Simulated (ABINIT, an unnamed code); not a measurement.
# Mo (Im-3m): electron-phonon coupling, part 6 of 6

Aim: phonons of metallic Mo (Im-3m) and how strongly they couple to the electrons.

ABINIT 10.8.3; DFT PBE, scalar-relativistic, plane waves, PseudoDojo norm-conserving pseudopotentials.

So far, electron-phonon coupling constant: step 10 (coupling on the Fermi surface) 0.409; step 11 (integration Gaussian, broadening 0.005 Ha) 0.486; step 12 (integration Gaussian, broadening 0.01 Ha) 0.558. Also logarithmic mean frequency weighted by the coupling (K): step 10 272; step 11 266; step 12 264.

## Step 14: A second program

A second program on the same cell, potentials, cutoff and meshes tests the implementation of the phonon response, not its convergence. Its couplings are summed in its own way.

This step: DFT PBE, scalar-relativistic, plane waves, PseudoDojo norm-conserving pseudopotentials (unnamed code).

input.yaml reads:

```yaml
crystal:
  lattice:
    - [-1.5806789505, 1.5806789505, 1.5806789505]
    - [1.5806789505, -1.5806789505, 1.5806789505]
    - [1.5806789505, 1.5806789505, -1.5806789505]
  atoms:
    - { symbol: Mo, position: [0.0, 0.0, 0.0] }
kpoints:
  mp_grid: { grid: [12, 12, 12] }
hamiltonian:
  xc: pbe
  pseudopotentials: { kind: nc, accuracy: standard }
scf:
  occupations: { method: gaussian, width: 0.27211 }
output:
  eigenvalues: true
basis:
  ecutwfc: 979.61
phonons:
  method: dfpt
  qmesh: [4, 4, 4]
  temperatures: { t_max: 1000, t_step: 50 }
  qpath:
    path:
      - [[0.0, 0.0, 0.0], [0.5, -0.5, 0.5], [0.0, 0.0, 0.5], [0.0, 0.0, 0.0], [0.25, 0.25, 0.25], [0.5, -0.5, 0.5]]
      - [[0.25, 0.25, 0.25], [0.0, 0.0, 0.5]]
    npoints: 10
  electrical_resistivity: { temperatures: [77, 300], mesh: [24, 24, 24] }
```

Started as:

```console
$ dft run input.yaml --threads 4 --pin off --max-ram 16384MiB --backend cpu --events-out ev --progress --plain --runs-dir out
```

Numbers of over 12 decimals in the logs are rounded to 6 here.

Output:

```text
Warning: basis.ecutwfc = 979.61 eV is below the records' recommended 1088.45545 eV, and the density's cutoff is lower with it unless basis.ecutrho_ratio is high enough to keep the records' density cutoff: compare with a run at a higher cutoff
Engine: dft, x86_64-unknown-linux-gnu
Pseudopotentials: kind: nc
Pseudopotential: Mo, nc, valence charge 14, recommended cutoff 1088.45545 eV (normal), Mo.nc.paw (PseudoDojo's, or run here from an input of PseudoDojo's; its table is named by hamiltonian.pseudopotentials.accuracy)
Functional definition: PBE
  parameter kappa = 0.804
  parameter beta = 0.066725
  exchange = pbe_x(kappa = kappa, mu = beta*pi^2/3)
  correlation = pbe_c(beta = beta)
Crystal: 1 atoms, lattice volume = 15.798 Å³
Basis set: ecut = 979.61 eV, 1061 PW (Γ), exchange–correlation on 60×60×60 points (8 copies of the dense FFT grid, shifted against one another)
Bands: 11, of which v1, the nominal top of the filled ones, is band 7 counted from 1 (6 counted from 0)
Symmetry: 48 space group operations
k-points: 72 of 1728
Non-local potential: Mo, projectors of the file, l = 0: 2, l = 1: 2, l = 2: 2
Initial density: superposition of atomic densities (chi_scale 0.1, normalization cell)
Initial wavefunctions: pseudopotential atomic-orbital guess
Functional: x = pbe(κ = 0.804, μ = 0.219515), c = pbe(β = 0.066725)
SCF iter   1: F=—  HF=-1913.000854 eV  |F-HF|=—  |Δ(HF+E_count)|=         —  Δρ=1.09e-1  dr2=1.76e0  ethr=3.10e-3  ⟨swp⟩=5.7  Hψ=5393  notcnv=0
preconditioner: auto → none  [metal: Δε(μ)=0.054 eV  Ē_g=8.563 eV  σ=0.272 eV  W_gap=0.11  n_scr=0 (ndim 8)  ℏωp=22.9 eV  f_vac=0.000  D(μ)=0.51/eV (n_scr^D=0)]
SCF iter   2: F=—  HF=-1912.401135 eV  |F-HF|=—  |Δ(HF+E_count)|=   6.00e-1  Δρ=3.34e-2  dr2=5.67e-2  ethr=3.10e-3  ⟨swp⟩=2.4  Hψ=2124  notcnv=0  defer=3
SCF iter   3: F=—  HF=-1912.396429 eV  |F-HF|=—  |Δ(HF+E_count)|=   4.71e-3  Δρ=1.31e-2  dr2=8.10e-3  ethr=4.05e-4  ⟨swp⟩=1.0  Hψ=837  notcnv=0  defer=3
SCF iter   4: F=—  HF=-1912.396264 eV  |F-HF|=—  |Δ(HF+E_count)|=   1.65e-4  Δρ=6.07e-4  dr2=1.57e-5  ethr=5.79e-5  ⟨swp⟩=1.0  Hψ=795  notcnv=0  defer=3
SCF iter   5: F=—  HF=-1912.396327 eV  |F-HF|=—  |Δ(HF+E_count)|=   6.31e-5  Δρ=1.13e-4  dr2=2.21e-7  ethr=1.12e-7  ⟨swp⟩=3.0  Hψ=1532  notcnv=0  defer=3
SCF iter   6: F=—  HF=-1912.396325 eV  |F-HF|=—  |Δ(HF+E_count)|=   2.80e-6  Δρ=6.34e-6  dr2=2.41e-9  ethr=1.58e-9  ⟨swp⟩=2.3  Hψ=1232  notcnv=0  defer=3
SCF iter   7: F=—  HF=-1912.396325 eV  |F-HF|=—  |Δ(HF+E_count)|=  4.09e-10  Δρ=1.34e-6  dr2=4.56e-11  ethr=1.72e-11  ⟨swp⟩=2.2  Hψ=1270  notcnv=0  defer=3
SCF iter   8: F=-1912.396325 eV  HF=-1912.396325 eV  |F-HF|=4.55e-13  |Δ(HF+E_count)|=  4.09e-12  Δρ=9.93e-8  dr2=4.83e-13  ethr=1.00e-12  ⟨swp⟩=9.1  Hψ=5363  notcnv=0
SCF 1 converged in 8 iterations: F = -1912.396325 eV  dr2 = 4.83e-13
NSCF: frozen V_eff on 72 k-points
WARN: eigensolver did not converge in 33 slots of this pass, the one above among them; of largest residual over every band (k=21): 1 band(s) unlocked (lowest unlocked band 10, counted from 0; max residual 2.69e-2 eV among the unlocked bands, 2.69e-2 eV over every band); of lowest unlocked band (k=1): band 10
NSCF: frozen V_eff on 163 k-points
DFPT response loops at q = (0, 0, 0) (fractional): preconditioner auto → Kerker (q_TF=auto, 2.674 Å⁻¹) (partly filled bands, converged f_vac=0.000); β = 1.00, the filter's whole step (`scf.mixing.beta` (0.50) is not read by the response loops under this deck's `scf.mixing.preconditioner`; to damp them name `kerker` or `kerker_dos`, under which they read `scf.mixing.beta`, and type it under 1.00, their step now; both keys bind the ground state too); Broyden in place of MSR1
NSCF: frozen V_eff on 1872 k-points
DFPT response loops at q = (0, 0, 0.25) (fractional): mixed as the last ones told, above
NSCF: frozen V_eff on 952 k-points
DFPT response loops at q = (0, 0, -0.5) (fractional): mixed as the last ones told, above
NSCF: frozen V_eff on 3456 k-points
DFPT response loops at q = (0, 0.25, 0.25) (fractional): mixed as the last ones told, above
NSCF: frozen V_eff on 524 k-points
DFPT response loops at q = (0.25, 0.25, 0.25) (fractional): mixed as the last ones told, above
NSCF: frozen V_eff on 1020 k-points
DFPT response loops at q = (0.25, 0.25, -0.25) (fractional): mixed as the last ones told, above
NSCF: frozen V_eff on 1872 k-points
DFPT response loops at q = (0.25, -0.5, -0.5) (fractional): mixed as the last ones told, above
NSCF: frozen V_eff on 326 k-points
DFPT response loops at q = (-0.5, -0.5, -0.5) (fractional): mixed as the last ones told, above
SCF iter   1: F=—  HF=-1913.000854 eV  |F-HF|=—  |Δ(HF+E_count)|=         —  Δρ=1.09e-1  dr2=1.76e0  ethr=3.10e-3  ⟨swp⟩=5.7  Hψ=5393  notcnv=0
SCF iter   2: F=—  HF=-1912.401135 eV  |F-HF|=—  |Δ(HF+E_count)|=   6.00e-1  Δρ=3.34e-2  dr2=5.67e-2  ethr=3.10e-3  ⟨swp⟩=2.4  Hψ=2124  notcnv=0  defer=3
SCF iter   3: F=—  HF=-1912.396429 eV  |F-HF|=—  |Δ(HF+E_count)|=   4.71e-3  Δρ=1.31e-2  dr2=8.10e-3  ethr=4.05e-4  ⟨swp⟩=1.0  Hψ=837  notcnv=0  defer=3
SCF iter   4: F=—  HF=-1912.396264 eV  |F-HF|=—  |Δ(HF+E_count)|=   1.65e-4  Δρ=6.07e-4  dr2=1.57e-5  ethr=5.79e-5  ⟨swp⟩=1.0  Hψ=795  notcnv=0  defer=3
SCF iter   5: F=—  HF=-1912.396327 eV  |F-HF|=—  |Δ(HF+E_count)|=   6.31e-5  Δρ=1.13e-4  dr2=2.21e-7  ethr=1.12e-7  ⟨swp⟩=3.0  Hψ=1532  notcnv=0  defer=3
SCF iter   6: F=—  HF=-1912.396325 eV  |F-HF|=—  |Δ(HF+E_count)|=   2.80e-6  Δρ=6.34e-6  dr2=2.41e-9  ethr=1.58e-9  ⟨swp⟩=2.3  Hψ=1232  notcnv=0  defer=3
SCF iter   7: F=—  HF=-1912.396325 eV  |F-HF|=—  |Δ(HF+E_count)|=  4.09e-10  Δρ=1.34e-6  dr2=4.56e-11  ethr=1.72e-11  ⟨swp⟩=2.2  Hψ=1270  notcnv=0  defer=3
SCF iter   8: F=-1912.396325 eV  HF=-1912.396325 eV  |F-HF|=4.55e-13  |Δ(HF+E_count)|=  4.55e-12  Δρ=9.79e-8  dr2=4.48e-13  ethr=1.00e-12  ⟨swp⟩=3.4  Hψ=2130  notcnv=0
SCF 2 converged in 8 iterations: F = -1912.396325 eV  dr2 = 4.48e-13
NSCF: frozen V_eff on 72 k-points
NSCF: frozen V_eff on 145 k-points
[...]
SCF converged after 8 iterations
Free energy (F): -1912.396325 eV
Harris-Foulkes:  -1912.396325 eV  (|F-HF|=4.55e-13)
Internal energy: -1912.381891 eV  (E = F + TS)
E sigma→0 (E₀):  -1912.389108 eV
Entropy (-TS):   -0.014433 eV (-14.433 meV/atom)
Fermi energy:    21.063102 eV
--- Per-component energies (eV) ---
  E_band       = -54.754597
  E_kinetic    = 605.020194
  E_local      = -1090.217343  (includes V_loc(G=0)·N_el)
  E_nonlocal   = 234.186891
  E_hartree    = 243.631366
  E_xc         = -280.523909
  E_vxc        = -291.007088  (∫ρ·V_xc dr)
  E_ewald      = -1624.479090
  E_smearing   = -0.014433  (= −TS)
  E_closure    = -0.000000  (closes the sum)
  Σ components = -1912.396325   (vs F -1912.396325, Δ=0.00e0)
--- Band table (eV; the first three rows and the last of 72) ---
  k-point 0: bands = [... 3 lower, -13.4683, 13.9138, 19.7691, 19.7691, 19.7691, 22.7485, 22.7485, 36.0231]
  k-point 1: bands = [... 3 lower, -13.4691, 14.2138, 19.6018, 19.7379, 20.0529, 22.5168, 22.7545, 36.2337]
  k-point 2: bands = [... 3 lower, -13.4711, 15.0074, 19.1763, 19.5914, 20.8774, 22.1900, 22.7948, 36.5152]
  k-point 71: bands = [... 3 lower, -14.4025, 15.7524, 15.7524, 25.0305, 25.0305, 25.0305, 30.1201, 30.1201]
--- Phonons (Γ-DFPT): 1 representative perturbation + reference (Σ response iterations 4) ---
  ASR residual: 1.926e-4 → 0.000e0 eV/Å²; symmetrization residual: 8.132e-20 eV/Å²
  ASR residual per site (eV/Å²): 1.93e-4
  Γ frequencies (cm⁻¹): 0.00 0.00 0.00
--- Phonons (arbitrary-q DFPT): 8 irreducible q on the 4×4×4 mesh ---
  q = [0.0000, 0.0000, 0.0000] (star 1, of the zone-centre solve; hermiticity 1.44e-24, symmetrization 1.27e-15): -0.00 -0.00 -0.00
  q = [0.0000, 0.0000, 0.2500] (star 12, 2 solved perturbations in 1446 linear systems a pass and spin channel, the states on 936 of 1728 k-point pairs; hermiticity 4.53e-14, symmetrization 1.44e-13): 113.97 132.87 195.33
  q = [0.0000, 0.0000, -0.5000] (star 6, 2 solved perturbations in 756 linear systems a pass and spin channel, the states on 476 of 1728 k-point pairs; hermiticity 4.34e-14, symmetrization 4.86e-14): 149.50 198.25 263.24
  q = [0.0000, 0.2500, 0.2500] (star 24, 2 solved perturbations in 2664 linear systems a pass and spin channel, the states on 1728 of 1728 k-point pairs; hermiticity 6.81e-9, symmetrization 4.93e-14): 185.59 198.76 235.01
  q = [0.2500, 0.2500, 0.2500] (star 2, 1 solved perturbation on 262 of 1728 k-point pairs; hermiticity 4.16e-14, symmetrization 2.97e-13): 211.02 211.02 211.02
  q = [0.2500, 0.2500, -0.2500] (star 6, 2 solved perturbations in 804 linear systems a pass and spin channel, the states on 510 of 1728 k-point pairs; hermiticity 4.85e-14, symmetrization 3.90e-14): 146.89 146.89 240.92
  q = [0.2500, -0.5000, -0.5000] (star 12, 2 solved perturbations in 1446 linear systems a pass and spin channel, the states on 936 of 1728 k-point pairs; hermiticity 2.60e-14, symmetrization 5.93e-14): 174.82 221.26 234.43
  q = [-0.5000, -0.5000, -0.5000] (star 1, 1 solved perturbation on 163 of 1728 k-point pairs; hermiticity 5.21e-14, symmetrization 6.28e-13, the responses' own estimated error 1.9e-7 eV/Å²): 189.64 189.64 189.64
  sum rule: each row above includes the acoustic sum rule's correction from the zone centre's row sums; it moved no ω² by more than (0.74 cm⁻¹)²
  mesh force constants: q→R imaginary residual 0.00e0; ASR residual 1.926e-4 → 0.000e0 eV/Å²; symmetrization residual 5.329e-15 eV/Å²
  interpolated dispersion: 62 rows × 3 modes
  density of states and harmonic sums: on the 28×28×28 q-mesh, interpolated from the force constants of a 4×4×4 supercell (no non-analytic term)
  largest difference from the sums on the solved wave vectors: F 1.04e-2 eV, S 1.44e-5 and C_V 4.03e-6 eV/K
  zero-point energy: 0.035441 eV/cell   skipped modes (ω ≤ 0): 3   left out of the sums: 4.56e-5 of the cell's modes: C_V's classical limit lies that fraction below 3 k_B per atom; for a crystal, a wire or a layer, F and S can be off by more, and a phonons.interpolated_qmesh denser along its periods is the remedy for the sampling
--- Electrical resistivity: potentials and phonons of a 4×4×4 supercell ---
  scattering by harmonic phonons alone, with no dipole-dipole term; scattering by other electrons, impurities, surfaces and spin disorder is left out, and so is spin–orbit coupling
  the resistivity is that of a variational response, whose dependence on the energy is improved iteratively
  at the Fermi level of each mesh (of a tensor a third of its trace):
           mesh   spin    states/(eV spin)  plasma energy (eV)         λ      λ_tr    ħω_log (meV)
       24×24×24                     0.3005              8.4521    0.4425    0.4083          22.001
       12×12×12                     0.3011              8.2628    0.4387    0.4011          22.048
          6×6×6                     0.2998              7.1947    0.4410    0.4065          22.126
  resistivity on the deck's mesh, µΩ·cm:
     T (K)       trace/3  mesh converged            xx            yy            zz    lowest order   relaxation time
     77.00     5.5843e-1              no     5.5843e-1     5.5843e-1     5.5842e-1       7.3174e-1         6.0624e-1
    300.00      5.9788e0              no      5.9788e0      5.9788e0      5.9788e0        6.4678e0          6.4464e0
  mean free path at 77 K (of a tensor a third of its trace): 138 nm by what each carries, 110 by the Fermi surface alone
  Hall coefficient in a weak field at 77 K (a third of the trace): 1.881e-10 m³/C (as a tensor it moves by 2.9 % between the two finest meshes); by each state's relaxation time: 2.033e-10 m³/C; by a constant relaxation time: 9.116e-11 m³/C
  mean free path at 300 K (of a tensor a third of its trace): 11.9 nm by what each carries, 10.2 by the Fermi surface alone
  Hall coefficient in a weak field at 300 K (a third of the trace): 1.849e-10 m³/C (as a tensor it moves by 3.0 % between the two finest meshes); by each state's relaxation time: 1.924e-10 m³/C; by a constant relaxation time: 9.164e-11 m³/C
  the resistivity times a path that all electrons share, by the Fermi surface of the deck's mesh alone (a third of the trace): 6.123e-16 Ω·m²
  not converged in the mesh (λ_tr; the resistivity at 77 K by 3.01 %; the resistivity at 300 K by 3.13 %): between neighbouring meshes, the two finest first, λ moves by 0.86 % and 0.52 %, λ_tr by 1.77 % and 1.35 % and the resistivity by up to 3.13 % and 35.78 %; an estimate, no bound, puts it up to 4.3e-7 % above the Boltzmann equation's exact value after up to 5 iterations (at most 30 are made, fewer where the estimate is under 1.0e-6 % of each spin channel's own resistivity)
  vibrations of 64 cells: unjudged by the run; compare a larger repeat
  the changes of the potential over all sites missed a rigid shift's by 0.00 % (the site terms' by 0.00 %)
  at the force constants' own smearing the fine mesh and the k-points of their solves give squared frequencies that differ by 24.1 % of the larger at the most, at (-0.5, -0.5, -0.5)
```

It took 7.2 min on 4 threads of Intel Xeon Platinum 8488C (Sapphire Rapids), shared host; peak memory 3 GiB; 27 min of CPU time.

Numbers from this step:

- sum-rule residual before enforcement: 1.93e-4 eV/Å²
- mean frequency: 190.6 cm⁻¹
- Debye temperature (second moment): 362 K
- logarithmic mean frequency: 184.9 cm⁻¹
- electron-phonon coupling constant: 0.4425
- logarithmic mean frequency weighted by the coupling: 255.3 K
- lowest mode on the q mesh (acoustic ones at the zone centre apart): 114.0 cm⁻¹
- vibrational entropy at 300 K: 28.83 J/(mol atoms K)

Table of alpha^2 F by phonon energy; read off at these points:

| phonon energy (meV) | alpha^2 F |
| --- | --- |
| 1.0 | 0 |
| 2.0 | 1.0e-4 |
| 3.0 | 5.3e-4 |
| 4.0 | 0.00104 |
| 5.0 | 0.00174 |
| 6.0 | 0.00253 |
| 7.0 | 0.00353 |
| 8.0 | 0.00506 |
| 9.0 | 0.00708 |
| 10.0 | 0.00967 |
| 11.0 | 0.0127 |
| 12.0 | 0.0159 |
| 13.0 | 0.0200 |
| 14.0 | 0.0256 |
| 15.0 | 0.0340 |
| 16.0 | 0.0487 |
| 17.0 | 0.0750 |
| 18.0 | 0.176 |
| 19.0 | 0.358 |
| 20.0 | 0.408 |
| 21.0 | 0.442 |
| 22.0 | 0.563 |
| 22.5 | 0.650 |
| 23.0 | 0.439 |
| 24.0 | 0.387 |
| 25.0 | 0.295 |
| 26.0 | 0.238 |
| 27.0 | 0.167 |
| 28.0 | 0.280 |
| 29.0 | 0.389 |
| 30.0 | 0.449 |
| 30.3 | 0.526 |
| 31.0 | 0.0841 |
| 32.0 | 0.0115 |

## Step 15: Side by side: ABINIT PseudoDojo and the unnamed code, PseudoDojo

Worked out from the results:

| Quantity | Value |
| --- | --- |
| root-mean-square difference | 0.01 cm⁻¹ |
| largest difference | 0.03 cm⁻¹ |
| root-mean-square difference on the path | 0 cm⁻¹ |
| largest difference on the path | 0.1 cm⁻¹ |

The two runs side by side. Further quantities:

| quantity | ABINIT PseudoDojo | unnamed code, PseudoDojo |
| --- | --- | --- |
| λ | 0.4086 | 0.443 |
| ω_log (K) | 272.4 | 255.3 |

The interpolated bands of the two lie on top of each other.

At the solved wavevectors the largest difference (acoustic modes at Γ apart) is 0.01 % of the highest mode; λ differs by 7.8 %.

## Step 16: What came out

- space group after relaxation: Im-3m
- volume per atom: 15.8 Å³
- q mesh: 4×4×4
- lowest mode on the q mesh (acoustic ones at the zone centre apart): 114 cm⁻¹
- zero-point energy per atom: 35.4 meV
- heat capacity at 300 K: 23.2 J/(mol atoms K)
- vibrational entropy at 300 K: 28.8 J/(mol atoms K)
- electron-phonon coupling constant: 0.409
- logarithmic mean frequency weighted by the coupling: 272.4 K
- density of states at the Fermi level: 0.597 states/eV/cell
- imaginary modes on the q mesh: none
- largest difference from the unnamed code, PseudoDojo: 0.03 cm⁻¹

These meshes don't fix the electron-phonon coupling of Mo (Im-3m): λ on the q mesh runs from 0.41 to 0.56 with the way of summing. Mo (Im-3m) is dynamically stable on the 4×4×4 mesh; its spectrum reaches 263 cm⁻¹. The base run prints -0.57 GPa, mostly the error of a finite basis; the relaxation, with a smoothed and higher cutoff, had brought the cell to rest. λ is 0.41 by tetrahedra on the dense mesh and 0.44 by the unnamed code's sums without a broadening; neither is converged in the meshes. ABINIT PseudoDojo and the unnamed code, PseudoDojo agree to 0.03 cm⁻¹ (0.01 % of the highest mode compared) on all solved modes but the acoustic ones at Γ. These are harmonic frequencies at zero temperature: anharmonic shifts and linewidths and thermal expansion are left out. In a metal the frequencies hang on the k mesh and the smearing, most of all near Kohn anomalies. The unnamed code warns that the cutoff lies 10 % under the one recommended for these files; agreement at one cutoff is not convergence.

[Host names and launcher messages were left out of these logs when they were recorded.]

[Logs are printed without paths, hosts, clocks, repeated set-up lines and the standing remarks that a program may print on its own settings, such as how far it seeks lower states.]

[Hosts, paths, dates, database ids (printed as entryN), source tags and the programs' standing remarks are cut or masked in the printed files.]
